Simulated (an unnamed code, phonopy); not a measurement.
Entries from a set of simulations; values are calculated unless marked as measured.

```xyz
2
Lattice="0.000 2.581 2.581 2.581 0.000 2.581 2.581 2.581 0.000" Properties=species:S:1:pos:R:3 pbc="T T T" subject="KF (Carobbiite, Fm-3m): a volume series of phonon spectra" method="DFT LDA, scalar-relativistic, plane waves, PAW" program="unnamed code and phonopy 4.10.0" settings_of_one_run="cutoff 420 eV, 8×8×8 k-mesh, fixed occupations, 4×4×4 q-mesh" cost="15 runs, 4 min in all on 4 threads of Arm Neoverse V2, shared host (the runs of this entry)" volume_expansion_coefficient_at_300_k="93.77 1e-6/K" isothermal_bulk_modulus_at_300_k="37.08 GPa" c_p_at_300_k="24.56 J/mol-atom/K" grueneisen_parameter_at_300_k="1.578" mean_mode_grueneisen_parameter_at_300_k="1.48"
K     0.000    0.000    0.000
F     2.581    2.581    2.581
```

[Logs are printed without paths, hosts, clocks, repeated set-up lines and the standing remarks that a program may print on its own settings, such as how far it seeks lower states.]

[Hosts, paths, dates, database ids (printed as entryN), source tags and the programs' standing remarks are cut or masked in the printed files.]

[A step with changed settings may run another functional than the one named; its input shows which.]
